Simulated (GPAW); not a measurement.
Records of electronic-structure calculations.

## Near-edge structure at the Br K edge of Br on a Cl site in AgCl

The cell holds 16 atoms: 8 Ag, 1 Br and 7 Cl. Cell: a = 7.055 Å, b = 7.055 Å, c = 7.484 Å, α = 105.4°, β = 105.4°, γ = 103.9°. It derives from AgCl. Br on a Cl site, neutral, in a 16-site supercell of AgCl, atoms relaxed.

| Quantity | Value |
| --- | --- |
| method | X-ray absorption from dipole matrix elements to empty bands, plane-wave PAW PBE (and 2 further levels or steps) |
| program | GPAW 26.7.0 |
| settings of one run | absorber element Br, edge K, core hole XCH, cutoff 400 eV, 2×2×2 k-mesh, smearing width 0.04 eV, charge keyword -1 e, hole distance 7.055 Å, k mesh spectrum 3×3×3, empty bands 153, core width tabulated 2.52 eV |
| cost | 7 runs, 16 min in all on 4 MPI ranks of Arm Neoverse V2, shared host (the runs of this entry) |
| notes | The script folds with a Gaussian, whereas the core hole’s own line is a Lorentzian, so the onset is too steep and the first peak too high. |
| absorber and edge | Br K, atom 9 of the ground-state input (counted from 1) |
| surroundings | 4 Ag at 2.78 to 2.80 Å, 1 Ag at 2.95 Å and 2 Ag at 3.25 to 3.26 Å (7-fold; the defect atom itself) |
| highest intensity below 24 eV | 8.0 eV above the zero, height 1.91 |

The Br K edge of atom 9, with 4 Ag at 2.78 to 2.80 Å, 1 Ag at 2.95 Å and 2 Ag at 3.25 to 3.26 Å (7-fold; the defect atom itself), has its highest intensity of the first 24 eV at 8.0 eV above the zero, 1.9 times the mean level of the first 20 eV (Gaussian full width 2.52 eV up to 4 eV, rising linearly to 3.5 eV at 25 eV). The Cl K spectra of the 2 sites differ in shape by up to 3 % r.m.s. after the best shift, and their zeros spread over 0.07 eV.

[Hosts, paths, dates, database ids (printed as entryN), source tags and the programs' standing remarks are cut or masked in the printed files.]

[Lists of maxima count a maximum above −3 eV only where it reaches 4 % of the highest in the window and stands out from its surroundings by 2 % of it (1.5 % where it reaches 55 %); shoulders and weaker maxima are passed over, and of the rest the first, up to two pre-edge ones and the few strongest are named.]
